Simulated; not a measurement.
# BaF2 (Fm-3m): refractive index against wavelength

The refractive index of BaF2 (Fm-3m) below the direct gap (6.93 eV on the mesh) is read from one computed spectrum, n = √(Re ε).

Cell: a, b, c = 4.384, 4.384, 4.384 Å (primitive vectors), 3 atoms.

Method: PBE, independent particles, k-mesh 6×6×6 with interpolation inside its cells, Gaussian parameter 0.1 eV.

Launch of the response step: `dft run input.yaml --threads 4 --pin off --max-ram 8192MiB --backend cpu --events-out ev --progress --plain --runs-dir out`. The run took 4 s, on 4 threads of Intel(R) Xeon(R) 6975P-C (Granite Rapids), with other jobs on the host.

```tsv
wavelength (nm)	photon energy E (eV)	n
633	1.959	1.5986
532	2.331	1.6039
450	2.755	1.6113
405	3.061	1.6176
365	3.397	1.6256
308	4.025	1.6441
266	4.661	?
```

In the single-oscillator model n² − 1 = E₀E_d/(E₀² − E²), so 1/(n² − 1) = E₀/E_d − E²/(E₀E_d) is linear in E².

Working, on the rows shown:

| x = E² (eV²) | y = 1/(n² − 1) |
| --- | --- |
| 3.83641 | 0.642871 |
| 5.43137 | 0.635932 |
| 7.59115 | 0.626453 |
| 9.37179 | 0.618571 |
| 11.5384 | 0.6088 |
| 16.2043 | 0.587177 |

Means: x̄ = 8.9956, ȳ = 0.61997. Σ(x − x̄)(y − ȳ) = -0.4495, Σ(x − x̄)² = 99.87. Slope = -0.4495 / 99.87 = -0.004501; intercept = ȳ − slope · x̄ = 0.66045. Turned back into n, the line misses the rows shown by at most 0.0003.

What does the fit predict for the withheld row, and how well does it do?

At x = 21.725 the line gives y = 0.56267, that is 1.6665. The run gave 1.6686, so the extrapolation is off by 0.0021, 3 % of the range in the table.

Refitted with all rows, the slope is -0.004602 and the intercept 0.66123. These give E₀ = √(intercept/−slope) = 11.99 eV and E_d = E₀/intercept = 18.1 eV; E₀ is 1.7 times the direct gap. The electronic limit at long wavelengths, without lattice vibrations, is n = √(1 + 1/intercept) = 1.585. Excitons are left out and so are local fields; PBE gaps are as a rule too small. Spin-orbit coupling is left out.

[Logs are printed without paths, hosts, clocks, repeated set-up lines and the standing remarks that a program may print on its own settings, such as how far it seeks lower states.]
